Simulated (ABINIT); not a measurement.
## Quasiparticle gap of SnS2 (Berndtite-2T) in ABINIT

Aim: the G0W0 gap of SnS2 (Berndtite-2T) on PBE, step by step.

Calculated with ABINIT 10.8.3; PBE and many-body steps on it, plane waves.

Report form: the programs' logs are mostly left out.

The database entry behind the starting cell differs from later determinations by our own check (c about 0.5 % short), so it need not match the best structure at ambient conditions.

## (1) The structure

Symmetry: P-3m1, No. 164, trigonal system. Conventional cell: a = 3.639 Å, b = 3.639 Å, c = 5.868 Å, α = 90.00°, β = 90.00°, γ = 120.00°. Nearest to Sn lie 6 S at 2.56 Å. S has 3 Sn at 2.56 Å nearest. Farther neighbours and most contacts between anions are not listed.

The cell and positions come from the Crystallography Open Database and are kept as given unless a step says otherwise.

## (2) Ground state

This step: ABINIT 10.8.3; DFT, PBE, plane waves, norm-conserving pseudopotentials.

The ground-state density comes first.

run.abi

```
acell 3*1.0 Angstrom
rprim 
  3.639000000016 -0.000000000004 0.000000000000
  -1.819500000005 3.151466444388 0.000000000000
  0.000000000000 0.000000000000 5.868000000000
ntypat 2
znucl 50 16
natom 3
typat 1 2 2
xred 
  0.000000000000 0.000000000000 0.000000000000
  0.333333333333 0.666666666667 0.250000000000
  0.666666666667 0.333333333333 0.750000000000
pp_dirpath "pseudos"
pseudos "Sn.upf, S.upf"
ecut 38
ngkpt 6 6 4
nshiftk 1
shiftk 0 0 0
kptopt 1
chksymbreak 0
nband 22
occopt 1
tolvrs 1e-10
nstep 60
prtwf 0
indata_prefix "in"
outdata_prefix "out"
tmpdata_prefix "tmp"
```

On the command line:

```bash
$ OMP_NUM_THREADS=1 mpirun -n 8 abinit run.abi > log
```

Wall time 13 s (8 MPI ranks of Arm Neoverse V2, shared host); peak memory 0.66 GiB.

This step gave:

```yaml
total_energy: -6628.9266 eV
gap: 1.461 eV
k_of_the_valence_top: 0, 0, 0
k_of_the_conduction_bottom: 0.5, 0, 0.25
least_direct_gap: 1.946 eV
pressure: -1.058 GPa
```

The gap is indirect, with the least direct gap 0.49 eV higher.

The cutoff was set for levels, not for stress, so the pressure can be off by some GPa.

## (3) Bands along the symmetry lines

The cheap functional maps the bands first; the places of the edges decide which points the dearer methods must see.

run.abi

```
acell 3*1.0 Angstrom
rprim 
  3.639000000016 -0.000000000004 0.000000000000
  -1.819500000005 3.151466444388 0.000000000000
  0.000000000000 0.000000000000 5.868000000000
ntypat 2
znucl 50 16
natom 3
typat 1 2 2
xred 
  0.000000000000 0.000000000000 0.000000000000
  0.333333333333 0.666666666667 0.250000000000
  0.666666666667 0.333333333333 0.750000000000
pp_dirpath "pseudos"
pseudos "Sn.upf, S.upf"
ecut 38
iscf -2
irdden 1
kptopt 0
nkpt 75
kpt 
  0.00000000 0.00000000 0.00000000
  0.06250000 0.00000000 0.00000000
  0.12500000 0.00000000 0.00000000
  0.18750000 0.00000000 0.00000000
  0.25000000 0.00000000 0.00000000
  0.31250000 0.00000000 0.00000000
  0.37500000 0.00000000 0.00000000
  0.43750000 0.00000000 0.00000000
  0.50000000 0.00000000 0.00000000
  0.47916667 0.04166667 0.00000000
  0.45833333 0.08333333 0.00000000
  0.43750000 0.12500000 0.00000000
  0.41666666 0.16666666 0.00000000
  0.39583333 0.20833333 0.00000000
  0.37500000 0.25000000 0.00000000
  0.35416666 0.29166666 0.00000000
  0.33333333 0.33333333 0.00000000
  0.29166666 0.29166666 0.00000000
  0.25000000 0.25000000 0.00000000
  0.20833333 0.20833333 0.00000000
  0.16666666 0.16666666 0.00000000
  0.12500000 0.12500000 0.00000000
  0.08333333 0.08333333 0.00000000
  0.04166667 0.04166667 0.00000000
  0.00000000 0.00000000 0.00000000
  0.00000000 0.00000000 0.06250000
  0.00000000 0.00000000 0.12500000
  0.00000000 0.00000000 0.18750000
  0.00000000 0.00000000 0.25000000
  0.00000000 0.00000000 0.31250000
  0.00000000 0.00000000 0.37500000
  0.00000000 0.00000000 0.43750000
  0.00000000 0.00000000 0.50000000
  0.06250000 0.00000000 0.50000000
  0.12500000 0.00000000 0.50000000
  0.18750000 0.00000000 0.50000000
  0.25000000 0.00000000 0.50000000
  0.31250000 0.00000000 0.50000000
  0.37500000 0.00000000 0.50000000
  0.43750000 0.00000000 0.50000000
  0.50000000 0.00000000 0.50000000
  0.47916667 0.04166667 0.50000000
  0.45833333 0.08333333 0.50000000
  0.43750000 0.12500000 0.50000000
  0.41666666 0.16666666 0.50000000
  0.39583333 0.20833333 0.50000000
  0.37500000 0.25000000 0.50000000
  0.35416666 0.29166666 0.50000000
  0.33333333 0.33333333 0.50000000
  0.29166666 0.29166666 0.50000000
  0.25000000 0.25000000 0.50000000
  0.20833333 0.20833333 0.50000000
  0.16666666 0.16666666 0.50000000
  0.12500000 0.12500000 0.50000000
  0.08333333 0.08333333 0.50000000
  0.04166667 0.04166667 0.50000000
  0.00000000 0.00000000 0.50000000
  0.50000000 0.00000000 0.50000000
  0.50000000 0.00000000 0.43750000
  0.50000000 0.00000000 0.37500000
  0.50000000 0.00000000 0.31250000
  0.50000000 0.00000000 0.25000000
  0.50000000 0.00000000 0.18750000
  0.50000000 0.00000000 0.12500000
  0.50000000 0.00000000 0.06250000
  0.50000000 0.00000000 0.00000000
  0.33333333 0.33333333 0.50000000
  0.33333333 0.33333333 0.43750000
  0.33333333 0.33333333 0.37500000
  0.33333333 0.33333333 0.31250000
  0.33333333 0.33333333 0.25000000
  0.33333333 0.33333333 0.18750000
  0.33333333 0.33333333 0.12500000
  0.33333333 0.33333333 0.06250000
  0.33333333 0.33333333 0.00000000
istwfk *1
nband 27
nbdbuf 5
tolwfr 1e-07
nstep 50
prtwf 0
prtvol 0
indata_prefix "in"
outdata_prefix "out"
tmpdata_prefix "tmp"
```

The job ended after 18 s (8 MPI ranks; peak memory 0.67 GiB; 2.3 min of CPU time).

This step gave:

| Quantity | Value |
| --- | --- |
| gap | 1.418 eV |
| k of the valence top | 0.0417, 0.0417, 0 |
| k of the conduction bottom | 0.5, 0, 0.3125 |
| least direct gap | 1.946 eV |

The gap is 1.418 eV, −0.043 eV from the run before at this level.

The electronic bands at the labelled points (eV, zero at the top of the highest filled band):

```tsv
point	band 14	band 15	band 16	band 17	band 18	band 19	band 20	band 21
Γ	-0.67	-0.39	-0.39	-0.01	1.96	3.65	5.43	5.43
halfway	-2.21	-1.90	-0.20	-0.17	2.61	4.70	6.16	6.31
M	-2.78	-2.59	-1.06	-0.32	1.71	4.47	5.91	6.11
halfway	-3.22	-2.74	-1.21	-1.11	2.10	5.81	6.07	6.77
K	-3.61	-3.26	-1.44	-1.44	2.03	6.98	6.98	7.74
halfway	-3.33	-1.31	-1.19	-0.17	2.78	5.72	5.78	6.45
Γ	-0.67	-0.39	-0.39	-0.01	1.96	3.65	5.43	5.43
halfway	-0.72	-0.72	-0.32	-0.32	2.65	3.69	5.29	5.29
A	-0.75	-0.75	-0.25	-0.25	3.12	3.73	5.16	5.16
halfway	-1.75	-1.64	-1.34	-0.42	2.35	5.14	6.28	6.41
L	-2.43	-1.84	-0.76	-0.67	1.49	4.69	5.53	6.35
halfway	-3.48	-2.62	-0.59	-0.41	2.37	5.20	5.92	6.28
H	-4.13	-3.64	-0.37	-0.37	3.07	5.36	5.36	7.09
halfway	-2.65	-1.77	-0.88	-0.78	2.77	5.35	6.35	6.43
A	-0.75	-0.75	-0.25	-0.25	3.12	3.73	5.16	5.16
jump to L	-2.43	-1.84	-0.76	-0.67	1.49	4.69	5.53	6.35
halfway	-2.52	-2.39	-0.74	-0.49	1.45	4.56	6.23	6.50
M	-2.78	-2.59	-1.06	-0.32	1.71	4.47	5.91	6.11
jump to H	-4.13	-3.64	-0.37	-0.37	3.07	5.36	5.36	7.09
halfway	-3.90	-3.45	-0.89	-0.89	2.52	6.10	6.10	7.43
K	-3.61	-3.26	-1.44	-1.44	2.03	6.98	6.98	7.74
```

## (4) Empty states on the mesh, 3×3×2 mesh, 819 bands

The sums over transitions need many empty states on a uniform mesh; this step solves for them.

run.abi

```
acell 3*1.0 Angstrom
rprim 
  3.639000000016 -0.000000000004 0.000000000000
  -1.819500000005 3.151466444388 0.000000000000
  0.000000000000 0.000000000000 5.868000000000
ntypat 2
znucl 50 16
natom 3
typat 1 2 2
xred 
  0.000000000000 0.000000000000 0.000000000000
  0.333333333333 0.666666666667 0.250000000000
  0.666666666667 0.333333333333 0.750000000000
pp_dirpath "pseudos"
pseudos "Sn.upf, S.upf"
ecut 38
ngkpt 3 3 2
nshiftk 1
shiftk 0 0 0
kptopt 1
chksymbreak 0
irdden 1
istwfk *1
nband 819
prtvol 0
optdriver 6
gwr_task "HDIAGO"
paral_kgb 0
occopt 1
indata_prefix "in"
outdata_prefix "out"
tmpdata_prefix "tmp"
```

Elapsed: 85 s, on 8 MPI ranks; peak memory 11 GiB; 11 min of CPU time.

This step gave:

```yaml
gap: 1.903 eV
k_of_the_valence_top: 0, 0, 0
k_of_the_conduction_bottom: 0.3333, 0, 0.5
least_direct_gap: 1.967 eV
k_points_computed: 6
lowest_point_of_the_top_converged_band_above_the_valence_top: 287.2309 eV
```

On this mesh the gap is 1.903 eV. The earlier step found 1.461 eV, so this mesh misses an edge.

## (5) Screening, 3×3×2 mesh, 811 bands, screening to 375.5 eV

The RPA dielectric matrix is built and inverted for each q.

This step: RPA screening on PBE, plane waves, norm-conserving pseudopotentials.

run.abi, as its differences from that of step 4:

```diff
@@ -21,10 +21,11 @@
 chksymbreak 0
-irdden 1
 istwfk *1
-nband 819
-prtvol 0
-optdriver 6
-gwr_task "HDIAGO"
-paral_kgb 0
 occopt 1
+irdwfk 1
+optdriver 3
+nband 811
+ecuteps 13.8
+inclvkb 2
+awtr 1
+symchi 1
 indata_prefix "in"
```

Run time: 5.3 min. Hardware: 8 MPI ranks; peak memory 4.8 GiB; 43 min of CPU time.

Numbers from this step:

| Item | Value |
| --- | --- |
| ε∞ with local fields, on this mesh, along the program's q direction | 11.03 |
| the same without local fields | 12.85 |
| plasma frequency | 26.39 eV |
| plane waves in the screening matrix | 1099 |

Local fields lower ε∞ by 14 %. On a Γ-centred mesh this coarse the value itself is usually too large, while a short band sum pulls it down.

## (6) Self-energy, 3×3×2 mesh, 811 bands, screening to 375.5 eV

The self-energy is evaluated for the states that the input lists, and the levels follow from it, in one-shot runs by the linearised quasiparticle equation.

This step: G0W0 on PBE, plane waves, norm-conserving pseudopotentials.

run.abi, as its differences from that of step 5:

```diff
@@ -24,8 +24,19 @@
 irdwfk 1
-optdriver 3
+optdriver 4
 nband 811
+gwcalctyp 0
+ecutsigx 38
+symsigma 1
+nkptgw 3
+kptgw 
+  0.0000000000 0.0000000000 0.0000000000
+  0.3333333333 0.0000000000 0.5000000000
+  0.0000000000 0.0000000000 0.5000000000
+bdgw 
+  15 19
+  16 19
+  16 19
 ecuteps 13.8
-inclvkb 2
-awtr 1
-symchi 1
+irdscr 1
+ppmodel 1
 indata_prefix "in"
```

Run time: 7.7 min. Hardware: 8 MPI ranks; peak memory 7.5 GiB.

This step gave:

- G0W0 gap on the points computed: 2.846 eV
- starting gap on the mesh: 1.903 eV
- k of the valence top: 0, 0, 0
- k of the conduction bottom: 0.3333, 0, 0.5
- Z at the valence top: 0.771
- Z at the conduction bottom: 0.794
- least direct G0W0 gap on the computed points: 2.913 eV

The gap on the mesh goes from 1.90 eV to 2.85 eV, a correction of +0.94 eV. The start differs from the 1.46 eV found before because the two sample other k points.

Limits: finite bands, cutoff and mesh; no spin-orbit coupling; coarse k mesh. v1 is the top filled band, c1 the lowest empty one. The levels before and after the correction (eV, zero at the valence-band top of each column):

```tsv
	conduction bottom	valence top
Kohn-Sham	1.90	0.00
G0W0	2.85	0.00
```

```tsv
	level	energy (eV)
Kohn-Sham	Γ v3-v2	-0.386
Kohn-Sham	Γ v1	0.000
Kohn-Sham	Γ c1	1.967
Kohn-Sham	Γ c2	3.654
Kohn-Sham	(0.333 0 0.5) v2	-1.070
Kohn-Sham	(0.333 0 0.5) v1	-0.541
Kohn-Sham	(0.333 0 0.5) c1	1.903
Kohn-Sham	(0.333 0 0.5) c2	4.980
G0W0	Γ v3-v2	-0.339
G0W0	Γ v1	0.000
G0W0	Γ c1	2.913
G0W0	Γ c2	4.611
G0W0	(0.333 0 0.5) v2	-1.089
G0W0	(0.333 0 0.5) v1	-0.510
G0W0	(0.333 0 0.5) c1	2.846
G0W0	(0.333 0 0.5) c2	5.900
```

## (7) Where the time went

Times are wall times on 8 MPI ranks of Arm Neoverse V2, shared host, good to a factor of about two.

```tsv
step	time	share	memory (GiB)
ground state	13 s	1 %	0.66
bands along the symmetry lines	18 s	2 %	0.67
empty states on the mesh	85 s	9 %	11
screening	5.3 min	36 %	4.8
self-energy	7.7 min	51 %	7.5
```

## (8) Summary of results

```yaml
pbe_gap: 1.42 eV, indirect
g0w0_gap_on_the_mesh: 2.85 eV
g0w0_gap_over_the_zone_rigid_shift: 2.36 eV
gw_settings: 3×3×2 mesh, 811 bands, screening to 375.5 eV, Godby-Needs plasmon pole
known_limits: not at the basis limit; no spin-orbit coupling; coarse k mesh
```

**Reading.** G0W0 moves the gap on the mesh from 1.90 eV to 2.85 eV (+0.94 eV), with Z of 0.77 and 0.79 at the edges. The mesh misses the band edges by 0.49 eV in all; a rigid shift gives 2.36 eV for the zone. Local fields lower the RPA ε∞ on this mesh from 12.85 to 11.03; a Γ-centred mesh this coarse tends to raise both, most where the direct gap is narrow, while a short band sum lowers them. Only 3 of the mesh's irreducible points were corrected, so a valley elsewhere could overtake. Bands and cutoff are finite, so the gap is not at the basis limit. The miss can reach some tenths of an eV and take either sign; the mesh is an error of its own. In the G0W0 run levels were corrected at 3 k points alone, so a gap called «on the mesh» is the least over those, and an edge elsewhere would be missed. A denser mesh or path gives a starting gap of 1.42 eV: the GW mesh misses a band edge, so its gaps are not the fundamental one. The 3×3×2 mesh is coarse for this cell, which bears on the long-range parts of exchange and screening. The many-body steps are scalar-relativistic: spin-orbit coupling is not in them.

[Paths, hosts, dates, memory and timing lines, banners, echoed tables and standing remarks are left out of the program output.]

[Logs are printed without paths, hosts, clocks, repeated set-up lines and the standing remarks that a program may print on its own settings, such as how far it seeks lower states.]

[Runs of the session that timed out or met a known fault of the program may be left out.]

[Hosts, paths, dates, database ids (printed as entryN), source tags and the programs' standing remarks are cut or masked in the printed files.]

[G0W0 gaps are taken among the corrected bands and points alone; a level outside them can change the order at an edge.]

[Where the unnamed code stands beside ABINIT at settings called matched, ABINIT's density can come from a denser mesh and the files from another edition; pairs whose starting gaps differed by over 0.03 eV were left out, so agreement reads better than it is.]
